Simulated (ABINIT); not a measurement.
# Barium (Im-3m): electron-phonon coupling, part 4 of 5

How strong is the electron-phonon coupling in Barium (Im-3m)?

ABINIT 10.8.3; DFT PBEsol, scalar-relativistic, plane waves, PseudoDojo norm-conserving pseudopotentials.

So far. Step 7 (Dispersion): All branches are real along the path. Step 8 (Sums over the zone): At 300 K the heat capacity has reached 99 % of the Dulong-Petit value. The relaxed cell has a = 4.891 Å (conventional setting).

The database entry behind the starting cell differs from later determinations by our own check (0.1 to 0.3 % short, probably kX units), so it need not match the best structure at ambient conditions.

## (10) Coupling on the Fermi surface

The double-delta sum over the Fermi surface is done by tetrahedra, which need no width.

Contents of eph.abi:

```
# electron-phonon driver
optdriver 7
eph_task 1
getwfk_filepath "nscfo_WFK"
getddb_filepath "all_DDB"
getdvdb_filepath "all_DVDB"
ddb_ngqpt 4 4 4
eph_intmeth 2
eph_fsewin 0.15
symdynmat 0
dipdip 0
dipquad 0
quadquad 0
ph_ngqpt 12 12 12
ph_nqshift 1
ph_qshift 0.0 0.0 0.0
ph_intmeth 1
ph_smear 3.0 meV
ph_ndivsm 8
ph_nqpath 6
ph_qpath 
    0.0 0.0 0.0
    0.5 -0.5 0.5
    0.0 0.0 0.5
    0.0 0.0 0.0
    0.25 0.25 0.25
    0.5 -0.5 0.5
prtphdos 0

# basis, mesh and filling
ecut 21.5
ngkpt 16 16 16
nshiftk 1
shiftk 0.0 0.0 0.0
istwfk *1
occopt 7
tsmear 0.01
nband 11
nstep 100
diemac 1000000.0
prtebands 0
prtgsr 0

# cell and atoms
acell 3*1.0 Angstrom
rprim 
    -2.445459851 2.445459851 2.445459851
    2.445459851 -2.445459851 2.445459851
    2.445459851 2.445459851 -2.445459851
ntypat 1
znucl 56
natom 1
typat 1
xred 
    0.0 0.0 0.0
pp_dirpath "./pseudo"
pseudos "Ba.upf"
```

Run with:

```bash
mrgdv merge all_DVDB dfpt_gammao_POT1 dfpt_qo_DS1_POT1 dfpt_qo_DS1_POT2 dfpt_qo_DS2_POT1 dfpt_qo_DS2_POT2 dfpt_qo_DS3_POT1 dfpt_qo_DS3_POT3 dfpt_qo_DS4_POT1 dfpt_qo_DS5_POT1 dfpt_qo_DS6_POT1 dfpt_qo_DS6_POT3 dfpt_qo_DS7_POT1
OMP_NUM_THREADS=1 mpirun -n 4 abinit eph.abi > eph.log
```

eph.abo, the main output file:

```text
[banners, grids, parts of the stress and lines that vanish by symmetry left out]
- input  file    -> eph.abi
- output file    -> eph.abo
- root for input  files -> ephi
- root for output files -> epho

 Symmetries : space group Im -3 m (#229); Bravais cI (body-center cubic)
================================================================================
 Values of the parameters that define the memory need of the present run
     intxc =       0    ionmov =       0      iscf =       7    lmnmax =       6
     lnmax =       6     mgfft =      36  mpssoang =       3    mqgrid =    3001
     natom =       1  nloc_mem =       1    nspden =       1   nspinor =       1
    nsppol =       1      nsym =      48    n1xccc =    2501    ntypat =       1
    occopt =       7   xclevel =       2
-    mband =          11        mffmem =           1         mkmem =          37
       mpw =        1926          nfft =       46656          nkpt =         145
================================================================================
================================================================================

--------------------------------------------------------------------------------
------------- Echo of variables that govern the present computation ------------
--------------------------------------------------------------------------------
-
- outvars: echo of selected default values
-   iomode0 =  0 , fftalg0 =312 , wfoptalg0 =  0
-
- outvars: echo of global parameters not present in the input file
-  max_nthreads =    1
-
 -outvars: echo values of preprocessed input variables --------
            acell      1.8897261259E+00  1.8897261259E+00  1.8897261259E+00 Bohr
              amu      1.37327000E+02
        ddb_ngqpt        4    4    4
           dipdip           0
          dipquad           0
             ecut      2.15000000E+01 Hartree
       eph_fsewin      1.50000000E-01 Hartree
-          fftalg         312
           istwfk        1    0    0    0    0    0    0    0    1    0
                         0    0    0    0    0    0    0    0    0    0
                         0    0    0    0    0    0    0    0    0    0
                         0    0    0    0    0    0    0    0    0    0
                         0    0    0    0    0    0    0    0    0    0
                       outvar_i_n : Printing only first  50 k-points.
              ixc     -116133
              kpt      0.00000000E+00  0.00000000E+00  0.00000000E+00
                       6.25000000E-02  0.00000000E+00  0.00000000E+00
                       1.25000000E-01  0.00000000E+00  0.00000000E+00
                       1.87500000E-01  0.00000000E+00  0.00000000E+00
                       [...]
                       outvar_i_n : Printing only first  50 k-points.
         kptrlatt       16    0    0      0   16    0      0    0   16
          kptrlen      1.28067819E+02
P           mkmem          37
            natom           1
            nband          11
            ngfft          36      36      36
             nkpt         145
            nstep         100
             nsym          48
           ntypat           1
              occ      2.000000  2.000000  2.000000  2.000000  2.000000  0.000000
                       0.000000  0.000000  0.000000  0.000000  0.000000
                       2.000000  2.000000  2.000000  2.000000  2.000000  0.000000
                       0.000000  0.000000  0.000000  0.000000  0.000000
                       [...]
                       prtocc : prtvol=0, do not print more k-points.
           occopt           7
        optdriver           7
       ph_intmeth        1
        ph_ndivsm           8
         ph_ngqpt       12   12   12
        ph_nqpath           6
         ph_smear      1.10247967E-04 Hartree
        prtebands           0
           prtgsr           0
         prtphdos           0
         quadquad           0
            rprim     -2.4454598510E+00  2.4454598510E+00  2.4454598510E+00
                       2.4454598510E+00 -2.4454598510E+00  2.4454598510E+00
                       2.4454598510E+00  2.4454598510E+00 -2.4454598510E+00
          spgroup         229
        symdynmat        0
           symrel      1  0  0   0  1  0   0  0  1      -1  0  0   0 -1  0   0  0 -1
                      -1 -1 -1   0  0  1   0  1  0       1  1  1   0  0 -1   0 -1  0
                       0  1  0   1  0  0  -1 -1 -1       0 -1  0  -1  0  0   1  1  1
                       0  0  1  -1 -1 -1   1  0  0       0  0 -1   1  1  1  -1  0  0
                       [...]
            typat      1
              wtk        0.00024    0.00293    0.00293    0.00293    0.00293    0.00293
                         0.00293    0.00293    0.00146    0.00586    0.01172    0.01172
                         0.01172    0.01172    0.01172    0.01172    0.00586    0.01172
                         0.01172    0.01172    0.01172    0.00586    0.00586    0.01172
                       [...]
                       outvars : Printing only first  50 k-points.
            znucl       56.00000

================================================================================

 chkinp: Checking input parameters for consistency.

================================================================================
== DATASET  1 ==================================================================
-   mpi_nproc: 4, omp_nthreads: 1 (-1 if OMP is not activated)

--- !DatasetInfo
iteration_state: {dtset: 1, }
dimensions: {natom: 1, nkpt: 145, mband: 11, nsppol: 1, nspinor: 1, nspden: 1, mpw: 1926, }
cutoff_energies: {ecut:  21.5, pawecutdg:  -1.0, }
electrons: {nelect:   1.00000000E+01, charge:   0.00000000E+00, occopt:   7.00000000E+00, tsmear:   1.00000000E-02, }
meta: {optdriver: 7, eph_task: 1, }
...

 mkfilename: getwfk from: nscfo_WFK

 mkfilename: getddb from: all_DDB

 mkfilename: getdvdb from: all_DVDB

- Reading GS states from WFK file: nscfo_WFK
- Reading DDB from file: all_DDB
- Reading DVDB from file: all_DVDB

  ==== Info on the Cryst% object ====
 Real(R)+Recip(G) space primitive vectors, cartesian coordinates (Bohr,Bohr^-1):
 R(1)= -4.6212494  4.6212494  4.6212494  G(1)=  0.0000000  0.1081958  0.1081958
 R(2)=  4.6212494 -4.6212494  4.6212494  G(2)=  0.1081958  0.0000000  0.1081958
 R(3)=  4.6212494  4.6212494 -4.6212494  G(3)=  0.1081958  0.1081958  0.0000000
 Unit cell volume ucvol=  3.9476460E+02 bohr^3
 Angles (23,13,12)=  1.09471221E+02  1.09471221E+02  1.09471221E+02 degrees
 Time-reversal symmetry is present
 Reduced atomic positions [iatom, xred, symbol]:
    1)    0.0000000  0.0000000  0.0000000  Ba

 DDB file with 8 blocks has been read.
- Cannot find dielectric tensor and Born effective charges in DDB file: all_DDB
 Values initialized with zeros.
- Cannot find quadrupole tensor in DDB file: all_DDB
 Values initialized with zeros.
       Homogeneous q point set in the B.Z.
 Grid q points  :       64
  1)   0.00000000E+00  0.00000000E+00  0.00000000E+00
  2)   2.50000000E-01  0.00000000E+00  0.00000000E+00
  3)   5.00000000E-01  0.00000000E+00  0.00000000E+00
  4)  -2.50000000E-01  0.00000000E+00  0.00000000E+00
  5)   0.00000000E+00  2.50000000E-01  0.00000000E+00
  6)   2.50000000E-01  2.50000000E-01  0.00000000E+00
  7)   5.00000000E-01  2.50000000E-01  0.00000000E+00
  8)  -2.50000000E-01  2.50000000E-01  0.00000000E+00
  9)   0.00000000E+00  5.00000000E-01  0.00000000E+00
 10)   2.50000000E-01  5.00000000E-01  0.00000000E+00
 11)   5.00000000E-01  5.00000000E-01  0.00000000E+00
 12)  -2.50000000E-01  5.00000000E-01  0.00000000E+00
 13)   0.00000000E+00 -2.50000000E-01  0.00000000E+00
 14)   2.50000000E-01 -2.50000000E-01  0.00000000E+00
[...]
58)   2.50000000E-01  5.00000000E-01 -2.50000000E-01
 59)   5.00000000E-01  5.00000000E-01 -2.50000000E-01
 60)  -2.50000000E-01  5.00000000E-01 -2.50000000E-01
 61)   0.00000000E+00 -2.50000000E-01 -2.50000000E-01
 62)   2.50000000E-01 -2.50000000E-01 -2.50000000E-01
 63)   5.00000000E-01 -2.50000000E-01 -2.50000000E-01
 64)  -2.50000000E-01 -2.50000000E-01 -2.50000000E-01

 The interatomic forces have been obtained

--- Pseudopotential description ------------------------------------------------
- pspini: atom type   1  psp file is ./pseudo/Ba.upf

   2.63741813E+02                                ecore*ucvol(ha*bohr**3)
--------------------------------------------------------------------------------

 Linear tetrahedron method.
 Mesh step:  10.0 (meV) with npts: 4054
 From emin: -26.7 to emax:  13.9 (eV)
 Number of k-points in the IBZ: 145
 Fermi level:   4.48228250E+00 (eV)
 Total electron DOS at Fermi level in states/eV:   1.18919238E+00
 Total number of electrons at eF:   10.0

- Writing electron DOS to file: epho_EDOS

 ==== Fermi surface info ====
 FS integration done with tetrahedron method
 Total number of k-points in the full mesh: 4096
 For spin: 1
    Number of BZ k-points close to the Fermi surface: 4096 [100.0 %]
    Maximum number of bands crossing the Fermi level: 6
    min band: 5
    Max band: 10

 q-point =    0.000000E+00    0.000000E+00    0.000000E+00
 Mode number    Frequency (Ha)  Linewidth (Ha)  Lambda(q,n)
    1        0.000000E+00    0.000000E+00    0.000000E+00
    2        0.000000E+00    0.000000E+00    0.000000E+00
    3        0.000000E+00    0.000000E+00    0.000000E+00

 q-point =    2.500000E-01    0.000000E+00    0.000000E+00
 Mode number    Frequency (Ha)  Linewidth (Ha)  Lambda(q,n)
    1        8.129568E-05    3.088773E-08    4.597254E-02
    2        1.673299E-04    3.126452E-08    1.098378E-02
    3        2.418907E-04    3.901939E-07    6.559781E-02

 q-point =    5.000000E-01    0.000000E+00    0.000000E+00
 Mode number    Frequency (Ha)  Linewidth (Ha)  Lambda(q,n)
    1        1.107798E-04    1.461015E-06    1.171065E+00
    2        2.386318E-04    8.450247E-07    1.459689E-01
    3        3.585227E-04    1.070000E-07    8.188377E-03

 q-point =    2.500000E-01    2.500000E-01    0.000000E+00
 Mode number    Frequency (Ha)  Linewidth (Ha)  Lambda(q,n)
    1        1.625561E-04    2.840632E-07    1.057440E-01
    2        2.524751E-04    2.451332E-07    3.782792E-02
    3        3.255656E-04    5.747416E-07    5.333875E-02

 q-point =    2.500000E-01    2.500000E-01    2.500000E-01
 Mode number    Frequency (Ha)  Linewidth (Ha)  Lambda(q,n)
    1        2.699132E-04    2.215857E-06    2.991857E-01
    2        2.699132E-04    2.206718E-06    2.979518E-01
[...]
q-point =   -2.500000E-01    2.500000E-01    2.500000E-01
 Mode number    Frequency (Ha)  Linewidth (Ha)  Lambda(q,n)
[...]
3        2.359449E-04    5.329423E-07    9.416862E-02

 q-point =    5.000000E-01    5.000000E-01    2.500000E-01
 Mode number    Frequency (Ha)  Linewidth (Ha)  Lambda(q,n)
    1        2.131944E-04    2.245280E-07    4.859217E-02
    2        2.891481E-04    1.618192E-07    1.903868E-02
    3        3.482722E-04    1.221290E-07    9.904405E-03

 q-point =    5.000000E-01    5.000000E-01    5.000000E-01
 Mode number    Frequency (Ha)  Linewidth (Ha)  Lambda(q,n)
    1        3.433690E-04    2.463660E-06    2.055445E-01
    2        3.433690E-04    2.470823E-06    2.061421E-01
    3        3.433690E-04    2.079427E-06    1.734877E-01

 lambda=   0.3205

== END DATASET(S) ==============================================================
================================================================================

 -outvars: echo values of variables after computation
            acell      1.8897261259E+00  1.8897261259E+00  1.8897261259E+00 Bohr
           etotal      0.0000000000E+00
            fcart      0.0000000000E+00  0.0000000000E+00  0.0000000000E+00
           strten      0.0000000000E+00  0.0000000000E+00  0.0000000000E+00
================================================================================
```

Elapsed: 31 s, on 4 MPI ranks of AMD EPYC 9R14 (Zen 4), shared host.

Numbers from this step:

```
electron-phonon coupling constant                   : 0.3205
density of states at the Fermi level                : 1.189 states/eV/cell
logarithmic mean frequency weighted by the coupling : 55.7 K
```

Couplings of single modes at the solved wavevectors; frequencies and widths converted from Hartree. Mode couplings:

```
  q (fractions)  mode  frequency (cm⁻¹)  lambda  linewidth (GHz)
       0.25 0 0     1              17.8   0.046              0.2
       0.25 0 0     2              36.7   0.011             0.21
       0.25 0 0     3              53.1  0.0656             2.57
        0.5 0 0     1              24.3   1.171             9.61
        0.5 0 0     2              52.4   0.146             5.56
        0.5 0 0     3              78.7  0.0082              0.7
    0.25 0.25 0     1              35.7  0.1057             1.87
    0.25 0.25 0     2              55.4  0.0378             1.61
    0.25 0.25 0     3              71.5  0.0533             3.78
 0.25 0.25 0.25     1              59.2  0.2992            14.58
 0.25 0.25 0.25     2              59.2   0.298            14.52
 0.25 0.25 0.25     3              59.2  0.3153            15.37
-0.25 0.25 0.25     1                49  0.3153             10.5
-0.25 0.25 0.25     2              51.8  0.0942             3.51
-0.25 0.25 0.25     3              51.8  0.0942             3.51
   0.5 0.5 0.25     1              46.8  0.0486             1.48
   0.5 0.5 0.25     2              63.5   0.019             1.06
   0.5 0.5 0.25     3              76.4  0.0099              0.8
    0.5 0.5 0.5     1              75.4  0.2055            16.21
    0.5 0.5 0.5     2              75.4  0.2061            16.26
    0.5 0.5 0.5     3              75.4  0.1735            13.68
```

ω_log is not in the output file: it is worked out here from the mode couplings with the weights of the stars. The run also writes an interpolated α²F; it is smeared by 3 meV, which distorts soft spectra, and is not used here.

λ sums to 0.32 on the q mesh, where the acoustic modes at Γ count as zero; the strongest single coupling, 1.2, is that of mode 1 at q = (0.5 0 0) (the Gaussian sums give totals of 0.28 and 0.44).

[end of part 4 of 5]

[Host names and launcher messages were left out of these logs when they were recorded.]

[Logs are printed without paths, hosts, clocks, repeated set-up lines and the standing remarks that a program may print on its own settings, such as how far it seeks lower states.]

[Hosts, paths, dates, database ids (printed as entryN), source tags and the programs' standing remarks are cut or masked in the printed files.]
